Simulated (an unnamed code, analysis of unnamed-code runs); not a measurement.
# TiAl2O5 (Cmcm): V_O (site 2), q = 0, part 2 of 2

One charge state (0) of a vacancy in TiAl2O5 (Cmcm), run in a cell of 96 host atoms with 1 O taken out.

unnamed code; plane-wave PAW DFT, PBEsol; relaxation and single points of a defect supercell.

So far: The starting structure; Relaxation, PBEsol.

## (3) Single point on the relaxed structure

Level of this step: plane-wave PAW DFT, PBEsol; single point of a neutral defect supercell on the structure relaxed with PBEsol (unnamed code).

This run also reports how far each state near the gap is spread, and the spin density at the nuclei.

q0_M2.point/input.yaml

```yaml
crystal:
  checkpoint: "../q0_M2.relax_smeared.run"
  host: checkpoint
basis:
  ecutwfc: 420
  xc_grid: 2
hamiltonian:
  xc: pbesol
kpoints:
  mp_grid: { grid: [1, 1, 1] }
magnetization:
  spin_polarized: true
  initial_magnetization: 2
  spin_locking: { lock_magnetization: hard }
scf:
  occupations: { method: fermi_dirac, width: 0.01 }
  max_iter: 80
output:
  forces: true
  eigenvalues: true
  charged_corrections:
    epsilon: [4.04, 4.01, 4.42]
    static_epsilon: [10.47, 9.5, 23.16]
    defect_position: [0.395883, 0.687649, 0.433257]
  eigenstates: { localisation: true }
  populations: true
  efg: {}
  band_densities: [{ bands: [v1, v1] }, { bands: [c1, c1] }]
  write_density: true
  write_potential: true
  volumetric_format: npy
  elf: true
checkpoint:
  read: "../q0_M2.relax_smeared.run"
  write: "../q0_M2.point.run"
  compress: false
  write_wavefunctions: false
  write_every: 100000
```

On the command line:

```
dft run input.yaml --threads 4 --pin off --max-ram 7536MiB --backend cpu --events-out ev --progress --plain --runs-dir out
```

Numbers of over 12 decimals in the logs are rounded to 6 here.

Output:

```text
[...]
crystal.checkpoint: the structure is that of <dir>, a `relax` run, at its step 6: its result, under pbesol at a charge of 0 e; 95 atoms read, 0 with a starting moment; crystal.structure_sha256 for this input is
[...]
Crystal: 95 atoms, lattice volume = 975.729 Å³
Basis set: ecut = 420 eV, 19047 PW (Γ), exchange–correlation on 150×144×144 points (8 copies of the dense FFT grid, shifted against one another)
Bands: 381, of which v1, the nominal top of the filled ones, is band 285 counted from 1 (284 counted from 0)
Symmetry: 1 space group operations
[...]
k-points: 1
[...]
Stability of the state it starts from, as read at its close in the collinear treatment: not read negative (Ritz values of 1 − χ₀K, real part plus size of imaginary part, from 1.1 to 1.2, by its mixing steps under no symmetry); [...]
Starting moments: Σ|m| = 2 μB on 95 of 95 sites; this step starts from the density that it was given
[...]
SCF iter   1: F=—  HF=-75504.411737 eV  |F-HF|=—  |Δ(HF+E_count)|=         —  Δρ=5.02e-7 (↑5.02e-7 ↓3.36e-7)  dr2=8.12e-9  dr2_m=2.53e-10  M=2.000 μB ∫|m|=2.221 μB  β_m=0.30  ethr=4.49e-12  ⟨swp⟩=4.0  Hψ=1910  notcnv=0
[...]
SCF iter   2: F=-75504.411737 eV  HF=-75504.411737 eV  |F-HF|=4.22e-10  |Δ(HF+E_count)|=  2.47e-10  Δρ=3.02e-7 (↑3.02e-7 ↓2.10e-7)  dr2=2.69e-9  dr2_m=1.24e-10  M=2.000 μB ∫|m|=2.221 μB  ethr=1.42e-12  ⟨swp⟩=6.5  Hψ=3307  notcnv=0
SCF 1 converged in 2 iterations: F = -75504.411737 eV  dr2 = 2.69e-9
[...]
SCF converged after 2 iterations
[...]
Magnetization: 2.0000 μB (286.0000 up, 284.0000 down)
Absolute magnetization: 2.2212 μB (∫|ρ↑−ρ↓|, with the PAW one-centre terms)
[...]
Per-site moments (μB) at R_I (Å): [(0.065738, 0.760238), (0.057092, 0.758304), (0.000126465, 0.758083), [... 92 left out ...]
Free energy (F): -75504.411737 eV
[...]
Internal energy: -75504.411729 eV  (E = F + TS)
E sigma→0 (E₀):  -75504.411733 eV
Entropy (-TS):   -0.000008 eV (-0.000 meV/atom)
Fermi energy:    9.907590 (↑ 9.913802, ↓ 8.373897) eV
[...]
--- Forces (eV/Å), atoms counted from 1 ---
  atom   1  Ti     0.00057650     0.00035059     0.00164309
  atom   2  Ti     0.00031803    -0.00050601    -0.00111442
  [... 19 atoms left out ...]
  atom  22  Al    -0.00168848    -0.00024275     0.00004868
  [... 2 atoms left out ...]
  atom  25  O     -0.00120768    -0.00013966    -0.00076085
  [... 3 atoms left out ...]
  atom  29  O      0.00206653     0.00013424    -0.00141971
  [... 19 atoms left out ...]
  atom  49  Ti     0.00412641    -0.00260821     0.00135703
  [... 3 atoms left out ...]
  atom  53  Al    -0.00130390    -0.00025892     0.00068266
  atom  54  Al    -0.00004855    -0.00002121     0.00051944
  [... 2 atoms left out ...]
  atom  57  O      0.00062887    -0.00024268     0.00004354
  [... 2 atoms left out ...]
  atom  60  O      0.00278025     0.00014847     0.00131030
  [... 1 atom left out ...]
  atom  62  O     -0.00232303    -0.00002709    -0.00112196
  atom  63  O     -0.00177042     0.00034873     0.00166302
  [... 32 atoms left out ...]
  max |Σ_I F_I| component: 2.29e-5 eV/Å
--- PAW observables at the nuclei: V_zz in 10²¹ V/m², potentials from the cell's mean, atoms counted from 1 ---
  [... 42 lines on atoms farther from the defect left out ...]
  atom  22  Al V_zz =    -1.904484   η = 0.9992   by run symmetry: allowed
            electrostatic potential = -1229.651454 V   contact ρ = 10037.745671 e/Å³   contact ρ_s (e/Å³): all electrons +0.571662, valence +0.582702
  [... 4 lines on atoms farther from the defect left out ...]
  atom  25  O  V_zz =    +3.164808   η = 0.9261   by run symmetry: allowed
[...]
atom  29  O  V_zz =    -3.060402   η = 0.7215   by run symmetry: allowed
[...]
atom  49  Ti V_zz =    -3.444441   η = 0.5444   by run symmetry: allowed
[...]
atom  53  Al V_zz =    +1.463018   η = 0.9449   by run symmetry: allowed
[...]
atom  54  Al V_zz =    -1.860555   η = 0.9812   by run symmetry: allowed
[...]
atom  57  O  V_zz =    +3.196624   η = 0.9264   by run symmetry: allowed
[...]
atom  60  O  V_zz =    -3.064955   η = 0.7016   by run symmetry: allowed
[...]
atom  62  O  V_zz =    +2.345585   η = 0.7829   by run symmetry: allowed
[...]
atom  63  O  V_zz =    +0.974157   η = 0.4526   by run symmetry: allowed
[...]
--- Band table (eV) ---
[...]
--- Löwdin populations: 95 sites ---
  site symbol       q [e]    m [muB]
     0     Ti     10.5833     0.1017
     1     Ti     10.5838     0.0885
  [... 19 atoms left out ...]
    21     Al      1.8710     0.1650
  [... 2 atoms left out ...]
    24      O      6.7859     0.0252
  [... 3 atoms left out ...]
    28      O      6.6681     0.0085
  [... 19 atoms left out ...]
    48     Ti     10.6545     0.2555
  [... 3 atoms left out ...]
    52     Al      1.7983     0.0571
    53     Al      1.8785     0.1742
  [... 2 atoms left out ...]
    56      O      6.7860     0.0259
  [... 2 atoms left out ...]
    59      O      6.6672     0.0099
  [... 1 atom left out ...]
    61      O      6.6793     0.0184
    62      O      6.6844     0.0004
  [... 32 atoms left out ...]
  spilling = 0.006313 (of n_electrons = 570.000000)
--- Band densities, each state counted as filled ---
  window                                       electrons  max residual (eV)  cut levels
  bands: [v1, v1]                    1.000000 + 1.000000             2.2e-5           0
  bands: [c1, c1]                    1.000000 + 1.000000             2.0e-5           0
```

Run time: 27 s. Hardware: 4 threads of Intel Xeon Platinum 8488C (Sapphire Rapids), shared host; peak memory 2.2 GiB; 97 s of CPU time.

From eigenstates.tsv, first k-point; energies on the run's zero. The participation number counts the atoms that a state is spread over, of 95; bands count from 0.

```
spin  band  energy (eV)  occupation  participation  largest share on  share
down   278        6.376        1.00           27.8               O70   0.07
down   279        6.406        1.00           38.4               O40   0.05
down   280        6.451        1.00           46.3               O79   0.04
down   281        6.473        1.00           46.5               O44   0.04
down   282        6.500        1.00           41.0               O78   0.04
down   283        6.740        1.00           50.2               O91   0.03
down   284       10.008        0.00           18.4              Ti34   0.08
down   285       10.042        0.00           15.6              Ti49   0.17
down   286       10.207        0.00           19.0              Ti33   0.10
down   287       10.237        0.00           10.3              Ti17   0.16
down   288       10.244        0.00           19.2              Ti34   0.09
  up   280        6.444        1.00           46.3               O42   0.04
  up   281        6.469        1.00           46.8               O44   0.04
  up   282        6.496        1.00           41.3               O78   0.04
  up   283        6.740        1.00           49.9               O91   0.03
  up   284        9.255        1.00           12.8              Ti49   0.17
  up   285        9.811        1.00           18.5              Ti18   0.08
  up   286       10.017        0.00           12.9              Ti17   0.13
  up   287       10.061        0.00            9.3              Ti33   0.20
  up   288       10.076        0.00            9.8              Ti34   0.20
  up   289       10.162        0.00           10.3              Ti18   0.20
  up   290       10.179        0.00            8.0              Ti49   0.30
```

Under PBEsol at the zone centre alone, the highest filled state is spin up, spread over 19 of 95 atoms, and the lowest empty one, 0.20 eV above it, is spin down, spread over 18 of 95 atoms.

Valence electrons by atom (Löwdin), nearest atoms first, with the excess over far atoms of the same element, which can also hold differences between inequivalent host sites (the log counts sites from 0):

```
atom  distance from the centre (Å)  electrons  excess
Al54                          1.96      1.878   0.099
Al22                          1.97      1.871   0.092
Al53                          2.16      1.798   0.019
Ti49                          2.18     10.655   0.070
 O25                          2.36      6.786   0.067
 O57                          2.37      6.786   0.067
 O29                          2.45      6.668  -0.051
 O60                          2.46      6.667  -0.052
```

The largest moments in the atoms' spheres: Ti49 0.12, Ti18 0.08, Ti50 0.08, Ti17 0.08, Ti80 0.08, Ti81 0.07 μB.

Contact couplings A = (2/3) μ0 ge μB gN μN ρs / (2S h), for each element's most abundant magnetic isotope:

```
atom  isotope  distance from the centre (Å)  contact spin density (e/Å³)  A (MHz)
Al54     27Al                          1.96                        0.644     55.6
Al22     27Al                          1.97                        0.572     49.4
 O25      17O                          2.36                        0.349    -15.7
 O57      17O                          2.37                        0.340    -15.3
 O60      17O                          2.46                        0.262    -11.8
 O29      17O                          2.45                        0.248    -11.1
 O58      17O                          3.96                        0.220     -9.9
Al36     27Al                          5.61                        0.109      9.4
Al38     27Al                          4.24                       0.0843      7.3
 O47      17O                          2.85                        0.129     -5.8
```

Spin density in the ac plane at fractional y = 0.688, through the centre, with atoms of Ti and O and Al within 0.45 Å of it.

Ten even steps from '0' (0.00 e/Å³) to '9' (0.10 e/Å³), each cell a mean:
```
000000000000000000000000000000
000000000000000000000000000000
000000000000000000000000000000
000001111100000110100000010011
000014656200001565610000145451
000003995100000399500000037850
000004986100001588610000047761
000013323100001332310000132231
000000000000000000000000000000
000000000000000000000000000000
000000000012211000000000000000
000000001234432100000000000000
000000002456665310000000000000
000000003677776410000000000000
000000002467775310000000000000
000000000245543100000000000000
000000110012221011000000000000
000000120000000021000000000000
000000000000000000000000000000
000000000000000000000000000000
000000000000000000000000000000
000000000000000000000000000000
000000000000000000000000000000
000000000000000000000000000000
```
Columns run along a (10.8 Å), rows up along c (9.6 Å). Atoms in or near the plane, at fractional coordinates: Ti at (0.23, 0.75), O at (0.06, 0.07), O at (0.06, 0.44), O at (0.25, 0.26), Ti at (0.56, 0.75), O at (0.40, 0.07), O at (0.57, 0.26), Ti at (0.90, 0.75), Al at (0.88, 0.06), Al at (0.88, 0.45), O at (0.73, 0.07), O at (0.73, 0.44).

Electrostatic potential energy in the ac plane at fractional y = 0.688, through the centre, with atoms of Ti and O and Al within 0.45 Å of it. With pseudopotentials it is smooth inside the atoms' cores, unlike the true potential.

Ten even steps from '0' (-32 eV) to '9' (11 eV), each cell a mean:
```
999998778999999877899999987789
999999999999999999999999999999
999999999999999999999999999999
999997557899999755789999976578
999973112689997311269999731126
888861000489986100058888610004
898872001589996200158889620015
999985324799998532479999853247
999998778999999877899999987789
999999999999999999999999999999
999999889999999988899999998899
977887667999999866689778976668
510475555899998655576103755557
300275555899998655564001755557
732686557899998755677325875568
988998778999999887899989988889
999998436999999844899999997689
988898104998899611699888982269
988999537998899844899889984379
999999889999999988999999998899
965898767996689866798668986678
500276555750037655574003865557
400275555740027556573002755657
843686555784378655587437865558
```
Columns run along a (10.8 Å; values clipped at the 3rd and 97th percentile), rows up along c (9.6 Å). Atoms in or near the plane, at fractional coordinates: Ti at (0.23, 0.75), O at (0.06, 0.07), O at (0.06, 0.44), O at (0.25, 0.26), Ti at (0.56, 0.75), O at (0.40, 0.07), O at (0.57, 0.26), Ti at (0.90, 0.75), Al at (0.88, 0.06), Al at (0.88, 0.45), O at (0.73, 0.07), O at (0.73, 0.44).

Valence density in the ac plane at fractional y = 0.688, through the centre, with atoms of Ti and O and Al within 0.45 Å of it. It is the smooth field of the valence electrons, not physical close to the nuclei.

Ten steps, logarithmic in the rise over the least value, from '0' (0.0 e/Å³) to '9' (9.2 e/Å³), each cell a mean:
```
233211222123321122212332112221
000001222100001122110000012221
000001221100000122100000012211
111112443111111244211111124431
233335886323323688632332258863
345447998534434799854454479985
344437998434433799743443379984
223224665212222466422232246652
011111222100001122210110112221
000001222100000122100000012211
122111222100001222211221112221
455422222100001222223554222222
688642111110001111136887421123
799742011110011110136897420024
577532222110011122235776321123
344322443210011344323443223322
111124665310012466421111235542
111125786410013577531111257753
111124665311112466421111246653
222222343222222344322222234432
456532222245643222224564222222
688742102368874210246887421113
689752002468974200247897420013
467532112356753211235675321112
```
Columns run along a (10.8 Å), rows up along c (9.6 Å). Atoms in or near the plane, at fractional coordinates: Ti at (0.23, 0.75), O at (0.06, 0.07), O at (0.06, 0.44), O at (0.25, 0.26), Ti at (0.56, 0.75), O at (0.40, 0.07), O at (0.57, 0.26), Ti at (0.90, 0.75), Al at (0.88, 0.06), Al at (0.88, 0.45), O at (0.73, 0.07), O at (0.73, 0.44).

From the caveats of place-levels on the PBEsol run of this state at the zone centre alone, each cut to its opening words:

- charge 0 (2 μB): its only k-point is the zone centre, where a defect's energies can be off by tenths of an eV or more
- charge 0 (2 μB): flagged: stability check not made

## (4) Summary of results

| Quantity | Value |
| --- | --- |
| charge | 0 |
| total moment | 2.00 μB, locked in the input |
| energy over the lowest state of this charge, uncorrected | 0.18 eV |
| energy gained in the first finished relaxation of this state as set up | 1.69 eV, from the randomly displaced start |
| largest displacement from the ideal sites | 0.16 Å |
| atoms nearest to the centre | Al 1.96, Al 1.97, Al 2.16, Ti 2.18, O 2.36, O 2.37 Å |
| highest filled state at the first k-point | spin up, spread over 19 of 95 atoms |
| lowest empty state at the first k-point | 0.20 eV above it, spin down, spread over 18 of 95 atoms |
| largest contact hyperfine coupling | 56 MHz (27Al, Al54) |

In words: At charge 0 the cell relaxes by 1.69 eV from its start (a figure that depends in part on that start) in its first finished relaxation; after the last one (PBEsol) atoms stand up to 0.16 Å from the ideal sites; at the first k-point the highest filled state is spread over 19 of 95 atoms and the lowest empty one lies 0.20 eV above it. place-levels (PBEsol) holds charge 0 at 0 μB (lowest) and 2 μB (0.18 eV over the lowest), and puts (+1/0) at 2.74 eV above the valence top, with a gap of 3.02 eV. Another run of this charge, with another spin or start, lies 0.18 eV lower under PBEsol at the zone centre alone, a margin that sampling or further relaxation can turn. The energy fell by 1.686 eV from the randomly displaced start; against the sites as typed, Al53 ends farthest off, by 0.16 Å. What this leaves open: sampling at the zone centre alone can move energies of charged and open-shell states by tenths of an eV or more in cells of this size; PBEsol makes the gap too small and tends to spread out bound carriers.

[Logs are printed without paths, hosts, clocks, repeated set-up lines and the standing remarks that a program may print on its own settings, such as how far it seeks lower states.]

[Hosts, paths, dates, database ids (printed as entryN), source tags and the programs' standing remarks are cut or masked in the printed files.]

[A defect's name tells the site on which it was built; relaxed atoms can leave that site.]

[For some hosts the program warned that the k-mesh of the response run may be too coarse for force constants and the static dielectric constant; such warnings are not shown here.]
